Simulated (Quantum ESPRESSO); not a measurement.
# Angle-resolved view of the (100) face of fcc Al (10-atom slab), part 6 of 6

Aim: the bands that angle-resolved photoemission would see on the (100) face of fcc Al (10-atom slab), and the vacuum level.

From the literature, measured:
- Work function, clean Al(100): 4.41 eV (quoted literature experimental value). Quoted in “Microstructure, Corrosion and Mechanical Properties of TiC Particles/Al-5Mg Composite Fillers for Tungsten Arc Welding of 5083 Aluminum Alloy”, 2019, pmc:6766326.
- Band energy, surface-state band bottom at Gamma-bar, energy below Fermi level: 2.76 eV (angle-resolved UPS (He I); sputtered and annealed clean single-crystal surface; Band bottom from a parabolic fit to the photoemission dispersion; Table II credits the experimental values to ref. 10). Quoted in “Theoretical analysis of the electronic structure of the stable and metastable c(2x2) phases of Na on Al(001): Comparison with angle-resolved ultra-violet photoemission spectra”, 1998, arxiv:cond-mat/9808012.

Quantum ESPRESSO 7.5; DFT, PBEsol, plane waves, ultrasoft GBRV pseudopotentials, scalar-relativistic.

So far, work function, upper face (eV): step 4 (planar potential and vacuum level) 4.36.

### 6. Bands by layer (continued)

Peaks of A(k,E) at the labelled points: for each region the eleven nearest the zero at most, each over 6 % of that point's highest, and the highest may be left out; weight and spread sum the levels within three half widths or 0.3 eV, so near peaks share levels. Peaks of the spectral function, the first 40 of 84 rows:

```
point  weight on  E (eV)  A (1/eV)  weight near the peak  rms spread of levels (eV)
    M      total   -2.16     8.768                     2                          0
    M      total   -1.62     10.25                     4                      0.082
    M      total   -1.46     10.74                     6                      0.178
    M      total   -1.18     10.16                     6                       0.21
    M      total   -0.94     11.32                     6                      0.159
    M      total   -0.82     10.95                     4                       0.07
    M      total   -0.26     10.31                     4                      0.075
    M      total   -0.14     10.28                     4                      0.075
    M      total     0.5     8.793                     2                          0
    M      total    0.82     8.681                     2                          0
    M      total     1.4     8.208                     2                          0
    M        top   -2.52     1.425                 0.411                      0.108
    M        top   -2.16     2.115                 0.502                          0
    M        top   -1.62     2.218                 0.595                       0.06
    M        top   -1.18     1.673                 0.835                      0.172
    M        top   -0.94     2.358                  1.22                      0.154
    M        top   -0.82     2.481                 0.895                      0.069
    M        top   -0.26     2.121                 0.803                      0.075
    M        top   -0.14     2.023                 0.803                      0.075
    M        top     0.5     2.268                 0.526                          0
    M        top    0.82     1.902                 0.435                          0
    M        top     1.4     1.682                 0.409                          0
    M     middle   -2.16     2.651                 0.601                          0
    M     middle    -1.6     3.886                 1.868                      0.079
    M     middle   -1.46     5.498                 2.186                      0.136
    M     middle    -1.2     2.082                 1.955                      0.215
    M     middle   -0.92     2.783                 1.364                       0.15
    M     middle   -0.82     3.081                 1.046                      0.069
    M     middle   -0.28      3.82                 1.422                      0.075
    M     middle   -0.14     3.397                 1.422                      0.075
    M     middle     0.5     1.514                 0.314                          0
    M     middle    0.82     2.555                 0.602                          0
    M     middle     1.4     2.552                 0.624                          0
    Γ      total   -7.12     3.982                     1                          0
    Γ      total   -5.96     3.987                     1                          0
    Γ      total    -4.7     4.018                     1                          0
    Γ      total   -3.24     4.031                     1                          0
    Γ      total   -2.44     4.017                     1                          0
    Γ      total   -0.36     4.002                     1                          0
    Γ      total    1.14      3.96                     1                          0
```

States with weight above 0.08 nearest the zero at M of the zone, within the window kept, -8.0 to 1.5 eV (levels that the program groups as degenerate share a row):

```
E (eV)  weight, total  weight, top  weight, middle
 -1.62           2.00         0.50            0.69
 -1.45           2.00         0.09            1.18
 -1.19           2.00         0.33            0.32
 -0.94           2.00         0.42            0.46
 -0.80           2.00         0.48            0.59
 -0.28           2.00         0.42            0.78
 -0.13           2.00         0.38            0.64
  0.50           2.00         0.53            0.32
  0.83           2.00         0.43            0.60
  1.41           2.00         0.41            0.62
```

States with weight above 0.08 nearest the zero at Γ of the zone, within the window kept, -8.0 to 1.5 eV (levels that the program groups as degenerate share a row):

```
E (eV)  weight, total  weight, top  weight, middle
 -7.11           1.00         0.22            0.28
 -5.97           1.00         0.23            0.23
 -4.70           1.00         0.21            0.36
 -3.24           1.00         0.30            0.15
 -2.43           1.00         0.27            0.20
 -0.36           1.00         0.21            0.35
  1.13           1.00         0.27            0.18
```

States with weight above 0.08 nearest the zero at X of the zone, within the window kept, -8.0 to 1.5 eV (levels that the program groups as degenerate share a row):

```
E (eV)  weight, total  weight, top  weight, middle
 -6.52           2.00         0.09            1.15
 -6.25           2.00         0.33            0.28
 -5.86           2.00         0.50            0.61
 -5.30           2.00         0.49            0.65
 -4.58           2.00         0.43            0.41
 -3.74           2.00         0.39            0.64
 -2.76           2.00         0.43            0.56
 -1.64           2.00         0.45            0.46
 -0.41           2.00         0.42            0.74
  1.01           2.00         0.58            0.32
```

### 7. What came out

```json
{
 "work function": "4.36 eV"
}
```

The Fermi level of the (100) face of fcc Al (10-atom slab) lies 4.36 eV below the vacuum. No level with weight over 0.3 between −3.0 and 1.5 eV at the labelled points has over 36 % of its weight in the top region and under 6 % in the middle, the test used here for a surface state; levels near these limits can still be surface states of a thicker slab. At 21.2 eV the valence spectrum has its highest listed peaks within 10.8 eV at 0.2 eV (Al 3s), 1.6 eV (Al 3s), 2.4 eV (Al 3s), 3.1 eV (Al 3s) and 3.7 eV (Al 3s). At 1486.7 eV the valence spectrum has its highest listed peaks within 11 eV at 0.2 eV (Al 3s), 1.6 eV (Al 3s), 2.4 eV (Al 3s), 3.1 eV (Al 3s) and 3.7 eV (Al 3s). The shell named is the one with most of the intensity, cross sections included, not always the one with most states there. In the main run, from 1486.7 eV towards hard X-rays the Al 3s share grows by 11 points, as its cross section falls more slowly with photon energy than those of the shells it gains on. Against experiment, the work function is 4.36 eV here and 4.41 eV measured (quoted in “Microstructure, Corrosion and Mechanical Properties of TiC Particles/Al-5Mg Composite Fillers for Tungsten Arc Welding of 5083 Aluminum Alloy”, 2019, pmc:6766326), 0.05 eV lower in the calculation. Small or evenly spaced maxima in the DOS and spectra can be ripples of the k-mesh or the slab's few quantum-well levels.

Wall times in the study that this comes from, which may hold more runs than are used here (PBEsol, Al, 10 atoms, cutoff 544.2 eV), on shared hosts:

| program | run | k-mesh | hardware | wall time |
| --- | --- | --- | --- | --- |
| Quantum ESPRESSO's pw.x | relaxation of atoms | 10×10×1 | 4 MPI ranks of Arm Neoverse V1 | 5.6 min |
| Quantum ESPRESSO's pw.x | SCF | 14×14×1 | 4 MPI ranks of Arm Neoverse V1 | 54 s |
| Quantum ESPRESSO's pp.x and average.x | post-processing | 14×14×1 | 1 thread of Arm Neoverse V1 | 1.5 s |
| Quantum ESPRESSO's projwfc.x | projections | 14×14×1 | 4 MPI ranks of Arm Neoverse V1 | 1.5 s |
| Quantum ESPRESSO's pw.x | bands at fixed density | – | 4 MPI ranks of Arm Neoverse V1 | 50 s |

Each time is that of one step. Some steps read the files of earlier runs, which need not all be listed here.

[Logs are printed without paths, hosts, clocks, repeated set-up lines and the standing remarks that a program may print on its own settings, such as how far it seeks lower states.]

[Hosts, paths, dates, database ids (printed as entryN), source tags and the programs' standing remarks are cut or masked in the printed files.]

[Maps of the electrostatic potential energy from the unnamed code leave out the sawtooth potential of an applied field or a dipole correction, so their vacuum need not be flat; work functions include it.]
